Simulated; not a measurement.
# Charge state +1 of Sr_i (8-fold void) in SrO (Fm-3m), part 2 of 2

Wanted: the geometry of Sr_i (8-fold void) at charge +1 in SrO (Fm-3m), and the states that it brings. We take a cell of 54 host atoms with 1 Sr put in.

Plane-wave PAW DFT, r2SCAN; relaxation and single points of a defect supercell at fixed charge in a uniform background.

So far: The starting structure; Relaxing the atoms, r2SCAN.

### Step 3. Single point on the relaxed structure

Level of this step: plane-wave PAW DFT, r2SCAN; single point of a charged defect supercell on the structure relaxed with r2SCAN; PAW set soft_1.

The relaxed structure is kept and the sampling changed to a 2×2×2 shifted mesh. This run also reports how far each state near the gap is spread, and the spin density at the nuclei.

The sampling is now a 2×2×2 shifted mesh.

Input file qp1_M1.point/input.yaml:

```yaml
crystal:
  checkpoint: "../qp1_M1.relax.run"
  host: checkpoint
total_charge: 1
basis:
  ecutwfc: 500
  xc_grid: 2
hamiltonian:
  xc: r2scan
  pseudopotentials: { kind: paw, paw: { folder: soft_1 } }
kpoints:
  mp_grid: { grid: [2, 2, 2], shift: [0.5, 0.5, 0.5] }
magnetization:
  spin_polarized: true
  initial_magnetization: 1
  spin_locking: { lock_magnetization: hard }
scf:
  occupations: { method: fermi_dirac, width: 0.01 }
  max_iter: 80
output:
  forces: true
  eigenvalues: true
  charged_corrections:
    epsilon: 3.86
    static_epsilon: 21.43
    defect_position: [0.25, 0.25, 0.916667]
  eigenstates: { localisation: true }
  populations: true
  efg: {}
checkpoint:
  read: "../qp1_M1.relax.run"
  write: "../qp1_M1.point.run"
  compress: false
  write_wavefunctions: false
  write_every: 100000
```

On the command line:

```bash
dft run input.yaml --threads 8 --pin off --max-ram 15073MiB --backend cpu --events-out ev --progress --plain --runs-dir out
```

Numbers of over 12 decimals in the logs are rounded to 6 here.

What it wrote:

```text
[...]
crystal.checkpoint: the structure is that of <dir>, a `relax` run, at its step 10: its result, under r2scan at a charge of 1 e; 55 atoms read, 0 with a starting moment; crystal.structure_sha256 for this input is
Sr: output.efg is read without spin–orbit coupling, which moves field gradients at and beside such atoms by some per cent and up to a factor of two; PAW files take it under magnetization.noncollinear and magnetization.spin_orbit
[...]
Crystal: 55 atoms, lattice volume = 927.516 Å³
Basis set: ecut = 500 eV, 23505 PW (Γ), exchange–correlation on 160×160×160 points (8 copies of the dense FFT grid, shifted against one another)
Bands: 276, of which v1, the nominal top of the filled ones, is band 221 counted from 1 (220 counted from 0)
Symmetry: 1 space group operations
[...]
k-points: 4 of 8 (time reversal used)
[...]
Stability of the state it starts from, as read at its close in the collinear treatment: not read, because the mixer in use, unlike msr1, does not test its closes by its own steps (another_mixer); its run was given moments
Starting moments: Σ|m| = 1 μB on 55 of 55 sites; this step starts from the density that it was given
[...]
SCF iter  10: F=-114990.477790 eV  HF=-114990.477790 eV  |F-HF|=2.11e-9  |Δ(HF+E_count)|=   4.18e-8  Δρ=1.46e-6 (↑1.45e-6 ↓1.46e-6)  dr2=5.21e-8  dr2_τ=9.13e-10  dr2_m=1.81e-10  M=1.000 μB ∫|m|=1.102 μB  ethr=2.27e-11  ⟨swp⟩=16.9  Hψ=13834  notcnv=0
SCF 1 converged in 10 iterations: F = -114990.477790 eV  dr2 = 5.21e-8
[...]
this state was not tested for a lower state beside it, because the mixer in use, unlike msr1, does not test its closes by its own steps (another_mixer; see scf.mixing.algorithm and scf.lower_state_search)
SCF converged after 10 iterations
Magnetization: 1.0000 μB (221.0000 up, 220.0000 down)
Absolute magnetization: 1.0959 μB (∫|ρ↑−ρ↓|, with the PAW one-centre terms)
[...]
Per-site moments (μB) at R_I (Å): [(0.013108, 0.975621), (-0.000457358, 0.983022), (0.010036, 1.050589), [... 52 left out ...]
Free energy (F): -114990.477790 eV
[...]
Internal energy: -114990.477754 eV  (E = F + TS)
E sigma→0 (E₀):  -114990.477772 eV
Entropy (-TS):   -0.000035 eV (-0.001 meV/atom)
Fermi energy:    11.855370 (↑ 11.939586, ↓ 9.831002) eV
[...]
--- Forces (eV/Å), atoms counted from 1 ---
  atom   1  Sr     0.03837733     0.04690762    -0.04582397
  atom   2  O      0.03548049     0.04062447     0.01564660
  [... 2 atoms left out ...]
  atom   5  Sr    -0.07045451    -0.06800674    -0.05498123
  [... 2 atoms left out ...]
  atom   8  O     -0.11084389     0.09961879    -0.03647055
  [... 2 atoms left out ...]
  atom  11  Sr     0.08217271    -0.07649870     0.00812184
  [... 1 atom left out ...]
  atom  13  Sr    -0.06039283     0.05824852    -0.04592639
  [... 6 atoms left out ...]
  atom  20  O      0.09597423    -0.11550480    -0.03342294
  [... 2 atoms left out ...]
  atom  23  Sr    -0.08341894     0.07571365    -0.00007355
  [... 2 atoms left out ...]
  atom  26  O     -0.14321382    -0.13733617     0.04738205
  [... 3 atoms left out ...]
  atom  30  O      0.11854750     0.11152317     0.05085963
  [... 24 atoms left out ...]
  atom  55  Sr     0.05202933     0.04043421     0.02689953
  max |Σ_I F_I| component: 1.01e-2 eV/Å
--- PAW observables at the nuclei: V_zz in 10²¹ V/m², potentials from the cell's mean, atoms counted from 1 ---
  atom   1  Sr V_zz =   +11.085154   η = 0.0569   by run symmetry: allowed
            electrostatic potential = -5511.183482 V   contact ρ = 414137.658822 e/Å³   contact ρ_s (e/Å³): all electrons -0.090774, valence -0.103352
  [... 6 lines on atoms farther from the defect left out ...]
  atom   5  Sr V_zz =   +11.120292   η = 0.0493   by run symmetry: allowed
[...]
atom   8  O  V_zz =    -2.116107   η = 0.0770   by run symmetry: allowed
[...]
atom  11  Sr V_zz =   +10.873290   η = 0.0631   by run symmetry: allowed
[...]
atom  13  Sr V_zz =    +0.427389   η = 0.2916   by run symmetry: allowed
[...]
atom  20  O  V_zz =    -2.129381   η = 0.0709   by run symmetry: allowed
[...]
atom  23  Sr V_zz =   +10.994930   η = 0.0603   by run symmetry: allowed
[...]
atom  26  O  V_zz =    -2.055757   η = 0.0410   by run symmetry: allowed
[...]
atom  30  O  V_zz =    -2.094134   η = 0.0636   by run symmetry: allowed
[...]
atom  55  Sr V_zz =    +2.569023   η = 0.1405   by run symmetry: allowed
[...]
--- Charged-cell corrections in eV (Makov–Payne, q = +1.000 e, ε = 3.860 of the electrons, 21.430 with the ions) ---
[...]
E_corr1          = +0.552417  (monopole, q²α_M/2εL)
  F Makov-Payne    = n/a  (the rows are of the electrons' constant alone; dft place-levels tells what screens the charge)
[...]
--- Band table (eV; the first three rows and the last of 8) ---
[...]
[... further k-points left out ...]
--- Löwdin populations: 55 sites ---
  site symbol       q [e]    m [muB]
     0     Sr      8.2865     0.0013
     1      O      7.3732    -0.0013
  [... 2 atoms left out ...]
     4     Sr      8.2857     0.0014
  [... 2 atoms left out ...]
     7      O      7.3584    -0.0001
  [... 2 atoms left out ...]
    10     Sr      8.2872     0.0016
  [... 1 atom left out ...]
    12     Sr      8.3289     0.0012
  [... 6 atoms left out ...]
    19      O      7.3585    -0.0001
  [... 2 atoms left out ...]
    22     Sr      8.2867     0.0016
  [... 2 atoms left out ...]
    25      O      7.3584     0.0006
  [... 3 atoms left out ...]
    29      O      7.3590     0.0000
  [... 24 atoms left out ...]
    54     Sr      8.2269     0.0027
  spilling = 0.020741 (of n_electrons = 441.000000)
```

Run time: 5.2 min. Hardware: 8 threads of Arm Neoverse N1, shared host; peak memory 11 GiB; 36 min of CPU time.

The column dr2 measures how far the density is from self-consistency, as an energy; F and HF (Harris–Foulkes) agree once it is small.

Under r2SCAN at a 2×2×2 shifted mesh the largest force component on this structure is 0.14 eV/Å, so it isn't at rest in these settings.

From eigenstates.tsv, first k-point; energies on the run's zero. The participation number counts the atoms that a state is spread over, of 55; bands count from 0.

| spin | band | energy (eV) | occupation | participation | largest share on | share |
| --- | --- | --- | --- | --- | --- | --- |
| down | 214 | 7.672 | 1.00 | 15.5 | O54 | 0.13 |
| down | 215 | 7.709 | 1.00 | 11.1 | O54 | 0.23 |
| down | 216 | 7.718 | 1.00 | 9.0 | O16 | 0.23 |
| down | 217 | 7.756 | 1.00 | 9.2 | O6 | 0.25 |
| down | 218 | 7.816 | 1.00 | 9.3 | O6 | 0.24 |
| down | 219 | 7.825 | 1.00 | 8.3 | O6 | 0.25 |
| down | 220 | 11.965 | 0.00 | 39.6 | Sr55 | 0.06 |
| down | 221 | 12.051 | 0.00 | 45.5 | Sr11 | 0.04 |
| down | 222 | 12.231 | 0.00 | 44.2 | Sr5 | 0.05 |
| down | 223 | 12.481 | 0.00 | 39.4 | Sr1 | 0.06 |
| down | 224 | 12.514 | 0.00 | 41.4 | Sr23 | 0.05 |
| up | 215 | 7.707 | 1.00 | 11.0 | O54 | 0.24 |
| up | 216 | 7.718 | 1.00 | 9.1 | O16 | 0.23 |
| up | 217 | 7.756 | 1.00 | 9.2 | O6 | 0.26 |
| up | 218 | 7.816 | 1.00 | 9.3 | O6 | 0.24 |
| up | 219 | 7.826 | 1.00 | 8.3 | O6 | 0.25 |
| up | 220 | 11.869 | 1.00 | 36.2 | Sr55 | 0.08 |
| up | 221 | 12.010 | 0.00 | 45.0 | Sr55 | 0.04 |
| up | 222 | 12.191 | 0.00 | 44.2 | Sr5 | 0.05 |
| up | 223 | 12.419 | 0.00 | 38.8 | Sr1 | 0.06 |
| up | 224 | 12.474 | 0.00 | 40.9 | Sr23 | 0.05 |
| up | 225 | 12.715 | 0.00 | 52.7 | O30 | 0.03 |

Valence electrons by atom (Löwdin), nearest atoms first, with the excess over far atoms of the same element, which can also hold differences between inequivalent host sites (the log counts sites from 0):

| atom | distance from the centre (Å) | electrons | excess |
| --- | --- | --- | --- |
| Sr55 | 0.01 | 8.227 | -0.099 |
| O30 | 2.29 | 7.359 | -0.012 |
| O8 | 2.29 | 7.358 | -0.012 |
| O26 | 2.29 | 7.358 | -0.012 |
| O20 | 2.29 | 7.358 | -0.012 |
| Sr11 | 2.70 | 8.287 | -0.038 |
| Sr23 | 2.70 | 8.287 | -0.039 |
| Sr5 | 2.70 | 8.286 | -0.040 |

The atoms' spheres hold 0.24 of the 1 μB, none over 0.02 μB.

Isotropic hyperfine couplings from the contact spin densities (Fermi contact term with core polarisation, no dipolar part), the largest:

| atom | isotope | distance from the centre (Å) | contact spin density (e/Å³) | A (MHz) |
| --- | --- | --- | --- | --- |
| Sr1 | 87Sr | 2.71 | -0.0908 | 2.6 |
| Sr11 | 87Sr | 2.70 | -0.0892 | 2.6 |
| Sr23 | 87Sr | 2.70 | -0.0878 | 2.5 |
| Sr5 | 87Sr | 2.70 | -0.0869 | 2.5 |
| Sr29 | 87Sr | 4.27 | -0.0660 | 1.9 |
| Sr53 | 87Sr | 5.61 | -0.0658 | 1.9 |
| Sr27 | 87Sr | 4.27 | -0.0649 | 1.9 |
| Sr15 | 87Sr | 5.62 | -0.0634 | 1.8 |
| Sr39 | 87Sr | 5.62 | -0.0632 | 1.8 |
| Sr37 | 87Sr | 4.27 | -0.0624 | 1.8 |

From the caveats of place-levels on the r2SCAN run of this state at a 2×2×2 shifted mesh, each cut to its opening words:

- charge +1 (1 μB): how wide its charge is, is not read beside other atoms or cores, and a band state would take no correction
- charge +1 (1 μB): its alignment with the host at atomic sites is doubtful: the mean over the far sites moves by -0.1158 eV from their farther parts to their nearer, more than [...]
- charge +1 (1 μB): its displacements don't fall off away from the defect: farther atoms stand 0.014 Å off the host's places
- charge +1 (1 μB): its moments are held at its close (magnetization.spin_locking), by a field of 0.014 eV a Bohr magneton, and its energy and levels are of the state that this [...]
- charge +1 (1 μB): flagged: stability check not made

### Step 4. Results

| Quantity | Value |
| --- | --- |
| charge | +1 |
| total moment | 1.00 μB, locked in the input |
| energy gained in the first finished relaxation of this state as set up | 8.66 eV, from the start as set up |
| largest displacement from the places given at the start | 0.47 Å |
| neighbours of Sr55 | O 2.29, O 2.29, O 2.29, O 2.30, Sr 2.70, Sr 2.70, Sr 2.70, Sr 2.70 Å |
| states at the filling edge | highest filled above lowest empty |

What this shows: At charge +1 the cell relaxes by 8.66 eV from its start (a figure that depends in part on that start) in its first finished relaxation; after the last one (r2SCAN) atoms stand up to 0.47 Å from the places given at the start. place-levels (r2SCAN) holds charge +1 at 1 μB, and puts (+2/+1) at 3.66 eV and (+1/0) at 3.82 eV (no change of the lowest state) above the valence top, with a gap of 3.80 eV. The energy fell by 8.657 eV from the randomly displaced start; against the sites as typed, Sr5 ends farthest off, by 0.47 Å, once the mean shift is taken out. Against a neutral run at the same places, place-levels reads the difference in charge as wide (3.05 Å where it is widest against the cell, wide from 1.55 Å); the carrier so read can be that of either run. Under r2SCAN at a 2×2×2 shifted mesh, the highest filled level lies above the lowest empty one, over k-points or spin channels, under a smearing of 0.01 eV. Under r2SCAN the spin or a carrier reads as spread out; as far as it is, those hyperfine couplings shrink as the cell grows and aren't those of a centre alone. Keep in mind: r2SCAN makes the gap too small and tends to spread out bound carriers; force components of up to 0.14 eV/Å remain in a run at the final settings.

[Logs are printed without paths, hosts, clocks, repeated set-up lines and the standing remarks that a program may print on its own settings, such as how far it seeks lower states.]

[Hosts, paths, dates, database ids (printed as entryN), source tags and the programs' standing remarks are cut or masked in the printed files.]

[A defect's name tells the site on which it was built; relaxed atoms can leave that site.]

[For some hosts the program warned that the k-mesh of the response run may be too coarse for force constants and the static dielectric constant; such warnings are not shown here.]
